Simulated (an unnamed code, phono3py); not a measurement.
## ZnS (F-43m): solver, mesh and scattering choices in phono3py

The second- and third-order constants of ZnS come from an earlier supercell run; what does phono3py make of them?

Measurements to reproduce:
- thermal conductivity 27 W/m/K near room temperature (given in “Combining the AFLOW GIBBS and Elastic Libraries to efficiently and robustly screen thermo-mechanical properties of solids”, 2017, arXiv:1611.05714)

Main program and level: the unnamed code and phono3py 4.10.0; DFT LDA, scalar-relativistic, plane waves, PAW; PAW set soft_1, in the first sound run; inputs show where later runs differ.

The database entry behind the starting cell differs from later determinations by our own check (about 0.1 % short), so it need not match the best structure at ambient conditions.

## 1. The structure

The structure is cubic, space group F-43m (No. 216). Conventional cell: a = 5.297 Å, b = 5.297 Å, c = 5.297 Å, α = 90.00°, β = 90.00°, γ = 90.00°. Nearest to Zn lie 4 S at 2.29 Å. S has 4 Zn at 2.29 Å nearest. Farther neighbours and most contacts between anions are not listed.

## 2. Where the constants come from

The input, input.yaml:

```yaml
crystal:
  lattice:
    - [0.0, 2.6483569918, 2.6483569918]
    - [2.6483569918, 0.0, 2.6483569918]
    - [2.6483569918, 2.6483569918, 0.0]
  atoms:
    - { symbol: Zn, position: [0.25, 0.25, 0.25] }
    - { symbol: S, position: [0.0, 0.0, 0.0] }
kpoints:
  mp_grid: { grid: [8, 8, 8] }
hamiltonian:
  xc: lda
  pseudopotentials: { kind: paw, paw: { folder: soft_1 }, xc_functional: pbe }
scf:
  occupations: { method: fixed }
  lower_state_search: "off"
output:
  eigenvalues: true
phonons:
  method: fd
  dielectric: true
  qmesh: [8, 8, 8]
  temperatures: { t_max: 1000, t_step: 50 }
  qpath:
    path:
      - [[0.0, 0.0, 0.0], [0.5, 0.0, 0.5], [0.5, 0.25, 0.75], [0.375, 0.375, 0.75], [0.0, 0.0, 0.0], [0.5, 0.5, 0.5], [0.625, 0.25, 0.625], [0.5, 0.25, 0.75], [0.5, 0.5, 0.5], [0.375, 0.375, 0.75]]
      - [[0.625, 0.25, 0.625], [0.5, 0.0, 0.5]]
    npoints: 10
  third_order: { supercell: [4, 4, 4], pair_cutoff: 4.542 }
  lattice_thermal_conductivity:
    qmesh: [21, 21, 21]
    temperatures: [100.0, 150.0, 200.0, 300.0, 400.0, 500.0, 600.0, 800.0]
    isotope_mass_variance:
      - { species: S, variance: 0.0001651 }
      - { species: Zn, variance: 0.0005982 }
```

Run with:

```bash
$ dft run input.yaml --threads 18 --pin off --max-ram 92160MiB --backend cuda --events-out ev --progress --plain --runs-dir out --max-vram 78GiB
```

Wall time 7.7 min (1 × NVIDIA GB200 with 18 threads of Arm Neoverse V2, shared host); peak memory 3.8 GiB.

Numbers from this step:

| Item | Value |
| --- | --- |
| highest frequency on the path or at a solved wavevector | 351 cm⁻¹ |
| κ at 300 K (relaxation time) | 65.34 W/m/K |
| κ at 300 K (full solution) | 66.4 W/m/K |
| dipole term | run |
| third-order blocks | 842 |

## 3. Relaxation-time solution

The base run: each mode relaxes on its own with natural isotopes, and rates are split into normal and umklapp parts.

This step: DFT LDA, scalar-relativistic, plane waves, PAW; PAW set soft_1; phono3py on the unnamed code's force constants (phono3py 4.10.0).

The input, phono3py.yaml:

```yaml
phono3py:
  version: "4.10.0"
  frequency_unit_conversion_factor: 15.633302
  symmetry_tolerance: 1.00000e-05

physical_unit:
  atomic_mass: "AMU"
  length: "angstrom"

space_group:
  type: "F-43m"
  number: 216
  Hall_symbol: "F -4 2 3"

primitive_matrix:
- [  1.000000000000000,  0.000000000000000,  0.000000000000000 ]
- [  0.000000000000000,  1.000000000000000,  0.000000000000000 ]
- [  0.000000000000000,  0.000000000000000,  1.000000000000000 ]

supercell_matrix:
- [   4,   0,   0 ]
- [   0,   4,   0 ]
- [   0,   0,   4 ]

# [primitive_cell block left out]
unit_cell:
  lattice:
  - [     0.000000000000000,     2.648356991800000,     2.648356991800000 ] # a
  - [     2.648356991800000,     0.000000000000000,     2.648356991800000 ] # b
  - [     2.648356991800000,     2.648356991800000,     0.000000000000000 ] # c
  points:
  - symbol: Zn # 1
    coordinates: [  0.250000000000000,  0.250000000000000,  0.250000000000000 ]
    mass: 65.380000
    reduced_to: 1
  - symbol: S # 2
    coordinates: [  0.000000000000000,  0.000000000000000,  0.000000000000000 ]
    mass: 32.060000
    reduced_to: 2

# [supercell block left out]
phonon_supercell_matrix:
- [   8,   0,   0 ]
- [   0,   8,   0 ]
- [   0,   0,   8 ]

# [phonon_primitive_cell block left out]
# [phonon_supercell block left out]
nac:
  born_effective_charge:
  - # 1 (Zn)
    - [  1.898162144777372,  0.000000000000000,  0.000000000000000 ]
    - [  0.000000000000000,  1.898162144777372,  0.000000000000000 ]
    - [  0.000000000000000,  0.000000000000000,  1.898162144777372 ]
  - # 2 (S)
    - [ -1.898162144777372,  0.000000000000000,  0.000000000000000 ]
    - [  0.000000000000000, -1.898162144777372,  0.000000000000000 ]
    - [  0.000000000000000,  0.000000000000000, -1.898162144777372 ]
  dielectric_constant:
    - [  6.175003990077526,  0.000000000000000,  0.000000000000000 ]
    - [  0.000000000000000,  6.175003990077526,  0.000000000000000 ]
    - [  0.000000000000000,  0.000000000000000,  6.175003990077525 ]
  unit_conversion_factor: 14.399645
```

Run with:

```bash
$ phono3py phono3py.yaml --mesh 21 21 21 --br --isotope --nu --ts 100 150 200 300 400 500 600 800
```

Output:

```text
Rust backend (phonors) using rayon (8 threads).
Running in phono3py.load mode.
Spglib version 2.8.0
----------------------------- General settings -----------------------------
Run mode: conductivity-RTA
HDF5 data compression filter: gzip
Crystal structure was read from "phono3py.yaml".
Supercell (dim): [4 4 4]
Phonon supercell (dim-fc2): [8 8 8]
Primitive matrix:
  [1. 0. 0.]
  [0. 1. 0.]
  [0. 0. 1.]
Spacegroup: F-43m (216)
Use -v option to watch primitive cell, unit cell, and supercell structures.
NAC parameters were read from "phono3py.yaml".
fc3 was read from "fc3.hdf5".
fc2 was read from "fc2.hdf5".
----------------------------- Force constants ------------------------------
Max drift of fc3: 0.00000600 (xzy) 0.00000600 (xzy) 0.00000600 (xyz)
Max drift of fc2: -0.00001600 (xx) -0.00001600 (xx)
--------------------------- Calculation settings ---------------------------
Non-analytical term correction (NAC): True
NAC unit conversion factor:  14.39964
BZ integration: Tetrahedron-method
Temperature:  100.0  150.0  200.0  300.0  400.0 ... 800.0
Cutoff frequency: 0.01
Mesh sampling: [ 21 21 21 ]
Generating grid system ... [ 21 21 21 ]
fc3-r2q-transformation over three atoms: True
--------------------------- Phonon calculations ----------------------------
Use NAC by Gonze et al. (no real space sum in current implementation)
  PRB 50, 13035(R) (1994), PRB 55, 10355 (1997)
  G-cutoff distance: 1.24, Number of G-points: 307, Lambda: 0.32
Running harmonic phonon calculations...
-------------------- Lattice thermal conductivity (RTA) --------------------
Running heat capacity calculations...
Running velocity calculations...
Running isotope scattering calculations with tetrahedron method...
======================= Grid point 0 (1/286) =======================
q-point: ( 0.00  0.00  0.00)
Boundary mean free path (millimeter): 1000.000
Mass variance parameters: 5.98e-04 1.65e-04
Number of triplets: 286
Frequency     group velocity (x, y, z)     |gv|
  -0.009   (   0.000    0.000    0.000)    0.000
  -0.009   (   0.000    0.000    0.000)    0.000
  -0.009   (   0.000    0.000    0.000)    0.000
   8.716   (  -0.000    0.000    0.000)    0.000
   8.716   (  -0.000    0.000    0.000)    0.000
   8.716   (  -0.000    0.000    0.000)    0.000
======================= Grid point 1 (2/286) =======================
q-point: ( 0.05  0.00  0.00)
Boundary mean free path (millimeter): 1000.000
Mass variance parameters: 5.98e-04 1.65e-04
Number of triplets: 891
Frequency     group velocity (x, y, z)     |gv|
   0.396   ( -14.891   14.891   14.891)   25.792
   0.396   ( -14.891   14.891   14.891)   25.792
   0.954   ( -34.582   34.582   34.582)   59.897
   8.728   (  -0.888    0.888    0.888)    1.539
   8.728   (  -0.888    0.888    0.888)    1.539
  10.403   (   0.111   -0.111   -0.111)    0.192
[283 grid points left out]
======================= Grid point 2458 (286/286) =======================
q-point: ( 0.71  0.48  0.24)
Boundary mean free path (millimeter): 1000.000
Mass variance parameters: 5.98e-04 1.65e-04
Number of triplets: 2431
Frequency     group velocity (x, y, z)     |gv|
   3.168   (   0.000    0.623    2.389)    2.469
   3.631   (  -0.000    2.699    0.204)    2.707
   5.907   (  -0.000   -1.635    1.826)    2.451
   9.351   (   0.000   -0.561   -0.478)    0.737
   9.838   (   0.000    0.154    2.126)    2.132
  10.478   (  -0.000    0.815   -0.352)    0.887
=================== End of collection of collisions ===================
----------- Thermal conductivity (W/m-k) with tetrahedron method -----------
#  T(K)        xx         yy         zz         yz         xz         xy
  100.0     193.970    193.970    193.970      0.000     -0.000     -0.000
  150.0     123.098    123.098    123.098      0.000     -0.000     -0.000
  200.0      92.657     92.657     92.657      0.000     -0.000     -0.000
  300.0      64.280     64.280     64.280      0.000     -0.000     -0.000
  400.0      50.081     50.081     50.081      0.000     -0.000     -0.000
  500.0      41.286     41.286     41.286      0.000     -0.000     -0.000
  600.0      35.220     35.220     35.220      0.000     -0.000     -0.000
  800.0      27.318     27.318     27.318      0.000     -0.000     -0.000

Thermal conductivity related properties were written into
"kappa-m212121.hdf5".
Summary of calculation was written in "phono3py.yaml".
```

It took 3.8 min on 8 threads of AMD EPYC 7R43, shared host; peak memory 0.26 GiB.

Numbers from this step:

```
κ at 300 K                                       : 64.28 W/m/K
κ xx, yy, zz at 300 K                            : 64.28, 64.28, 64.28 W/m/K
normal share of three-phonon scattering at 300 K : 0.422
```

W/m/K. Kappa, by row:

```
T (K)     xx     yy     zz  yz  xz  xy
  100    194    194    194   0   0   0
  150  123.1  123.1  123.1   0   0   0
  200  92.66  92.66  92.66   0   0   0
  300  64.28  64.28  64.28   0   0   0
  400  50.08  50.08  50.08   0   0   0
  500  41.29  41.29  41.29   0   0   0
  600  35.22  35.22  35.22   0   0   0
  800  27.32  27.32  27.32   0   0   0
```

Lattice thermal conductivity, xx against temperature:

```
temperature (K)  lattice thermal conductivity, xx (W/m/K)
            100                                       194
            150                                       123
            200                                      92.7
            300                                      64.3
            400                                      50.1
            500                                      41.3
            600                                      35.2
            800                                      27.3
```

Mean scattering rate at 300 K against frequency:

```
frequency (THz)  normal (1/ps)  umklapp (1/ps)
           0.22         7.8e-4          4.5e-5
           0.66        0.00303          4.8e-4
           1.10        0.00506          5.5e-4
           1.54        0.00316          9.9e-5
           1.97        0.00361         0.00305
           2.41        0.00631         0.00932
           2.85         0.0285          0.0375
           3.29          0.109            0.17
           3.73          0.115            0.25
           4.17         0.0459          0.0148
           4.61          0.072          0.0645
           5.05          0.062          0.0655
           5.49           0.24           0.272
           5.92          0.432           0.768
           6.36          0.585             1.1
           6.80              -               -
           7.24              -               -
           7.68              -               -
           8.12              -               -
           8.56           1.94           0.328
           9.00          0.886           0.982
           9.44          0.166           0.407
           9.87         0.0334           0.125
          10.31         0.0387          0.0341
```

The base value at 300 K is 64.3 W/(m K).

The lattice thermal conductivity, xx is 64.3 W/m/K at 300 K, going as T^-0.9 above 200 K.

## 4. Two programs, one set of constants

This step: DFT LDA, scalar-relativistic, plane waves, PAW; PAW set soft_1 (unnamed code).

The unnamed code's figure includes its coherence part. Comparison, by row:

```
T (K)  unnamed RTA (W/m/K)  phono3py RTA (W/m/K)  difference (%)
  100               197.6                   194           -1.82
  150               125.3                 123.1           -1.76
  200               94.22                 92.66           -1.66
  300               65.34                 64.28           -1.62
  400               50.91                 50.08           -1.63
  500               41.99                 41.29           -1.67
  600               35.83                 35.22            -1.7
  800               27.82                 27.32            -1.8
```

## 5. Without isotopes, third order supercell 4×4×4, supercell 8×8×8

Leaving out the isotope term shows how much the natural mass disorder scatters.

This step: DFT LDA, scalar-relativistic, plane waves, PAW; PAW set soft_1; phono3py on the unnamed code's force constants (phono3py 4.10.0).

phono3py.yaml is that of step 3.

Run with:

```bash
$ phono3py phono3py.yaml --mesh 21 21 21 --br --ts 100 150 200 300 400 500 600 800
```

Output:

```text
[banner, memory and clock lines left out]
Rust backend (phonors) using rayon (8 threads).
Running in phono3py.load mode.
Spglib version 2.8.0
----------------------------- General settings -----------------------------
Run mode: conductivity-RTA
HDF5 data compression filter: gzip
Crystal structure was read from "phono3py.yaml".
Supercell (dim): [4 4 4]
Phonon supercell (dim-fc2): [8 8 8]
Primitive matrix:
  [1. 0. 0.]
  [0. 1. 0.]
  [0. 0. 1.]
Spacegroup: F-43m (216)
Use -v option to watch primitive cell, unit cell, and supercell structures.
NAC parameters were read from "phono3py.yaml".
fc3 was read from "fc3.hdf5".
fc2 was read from "fc2.hdf5".
----------------------------- Force constants ------------------------------
Max drift of fc3: 0.00000600 (xzy) 0.00000600 (xzy) 0.00000600 (xyz)
Max drift of fc2: -0.00001600 (xx) -0.00001600 (xx)
--------------------------- Calculation settings ---------------------------
Non-analytical term correction (NAC): True
NAC unit conversion factor:  14.39964
BZ integration: Tetrahedron-method
Temperature:  100.0  150.0  200.0  300.0  400.0 ... 800.0
Cutoff frequency: 0.01
Mesh sampling: [ 21 21 21 ]
Generating grid system ... [ 21 21 21 ]
fc3-r2q-transformation over three atoms: True
--------------------------- Phonon calculations ----------------------------
  PRB 50, 13035(R) (1994), PRB 55, 10355 (1997)
  G-cutoff distance: 1.24, Number of G-points: 307, Lambda: 0.32
Running harmonic phonon calculations...
-------------------- Lattice thermal conductivity (RTA) --------------------
Running heat capacity calculations...
Running velocity calculations...
======================= Grid point 0 (1/286) =======================
q-point: ( 0.00  0.00  0.00)
Boundary mean free path (millimeter): 1000.000
Number of triplets: 286
Frequency     group velocity (x, y, z)     |gv|
  -0.009   (   0.000    0.000    0.000)    0.000
  -0.009   (   0.000    0.000    0.000)    0.000
  -0.009   (   0.000    0.000    0.000)    0.000
   8.716   (  -0.000    0.000    0.000)    0.000
   8.716   (  -0.000    0.000    0.000)    0.000
   8.716   (  -0.000    0.000    0.000)    0.000
======================= Grid point 1 (2/286) =======================
q-point: ( 0.05  0.00  0.00)
Boundary mean free path (millimeter): 1000.000
Number of triplets: 891
Frequency     group velocity (x, y, z)     |gv|
   0.396   ( -14.891   14.891   14.891)   25.792
   0.396   ( -14.891   14.891   14.891)   25.792
   0.954   ( -34.582   34.582   34.582)   59.897
   8.728   (  -0.888    0.888    0.888)    1.539
   8.728   (  -0.888    0.888    0.888)    1.539
  10.403   (   0.111   -0.111   -0.111)    0.192
[283 grid points left out]
======================= Grid point 2458 (286/286) =======================
q-point: ( 0.71  0.48  0.24)
Boundary mean free path (millimeter): 1000.000
Number of triplets: 2431
Frequency     group velocity (x, y, z)     |gv|
   3.168   (   0.000    0.623    2.389)    2.469
   3.631   (  -0.000    2.699    0.204)    2.707
   5.907   (  -0.000   -1.635    1.826)    2.451
   9.351   (   0.000   -0.561   -0.478)    0.737
   9.838   (   0.000    0.154    2.126)    2.132
  10.478   (  -0.000    0.815   -0.352)    0.887
=================== End of collection of collisions ===================
----------- Thermal conductivity (W/m-k) with tetrahedron method -----------
#  T(K)        xx         yy         zz         yz         xz         xy
  100.0     388.265    388.265    388.265      0.000     -0.000     -0.000
  150.0     205.428    205.428    205.428      0.000     -0.000     -0.000
  200.0     141.062    141.062    141.062      0.000     -0.000     -0.000
  300.0      88.159     88.159     88.159      0.000     -0.000     -0.000
  400.0      64.627     64.627     64.627      0.000     -0.000     -0.000
  500.0      51.157     51.157     51.157      0.000     -0.000     -0.000
  600.0      42.386     42.386     42.386      0.000     -0.000     -0.000
  800.0      31.608     31.608     31.608      0.000     -0.000     -0.000

Thermal conductivity related properties were written into
"kappa-m212121.hdf5".
Summary of calculation was written in "phono3py.yaml".
```

The job ended after 3.7 min (8 threads; peak memory 0.26 GiB).

This step gave:

```yaml
kappa_at_300_k: 88.16 W/m/K
kappa_xx_yy_zz_at_300_k: 88.16, 88.16, 88.16 W/m/K
```

W/m/K. Kappa, by row:

```
T (K)     xx     yy     zz  yz  xz  xy
  100  388.3  388.3  388.3   0   0   0
  150  205.4  205.4  205.4   0   0   0
  200  141.1  141.1  141.1   0   0   0
  300  88.16  88.16  88.16   0   0   0
  400  64.63  64.63  64.63   0   0   0
  500  51.16  51.16  51.16   0   0   0
  600  42.39  42.39  42.39   0   0   0
  800  31.61  31.61  31.61   0   0   0
```

κ at 300 K goes from 64.3 in the base run to 88.2 W/(m K).

(Continued in part 2 of 4.)

[Logs are printed without paths, hosts, clocks, repeated set-up lines and the standing remarks that a program may print on its own settings, such as how far it seeks lower states.]

[Hosts, paths, dates, database ids (printed as entryN), source tags and the programs' standing remarks are cut or masked in the printed files.]

[A step with changed settings may run another functional than the one named; its input shows which.]

[Pressures of single members of a volume series are the stress at the run's cutoff; with an incomplete basis they can lie off −dE/dV of the same runs, and they are not shown converged.]
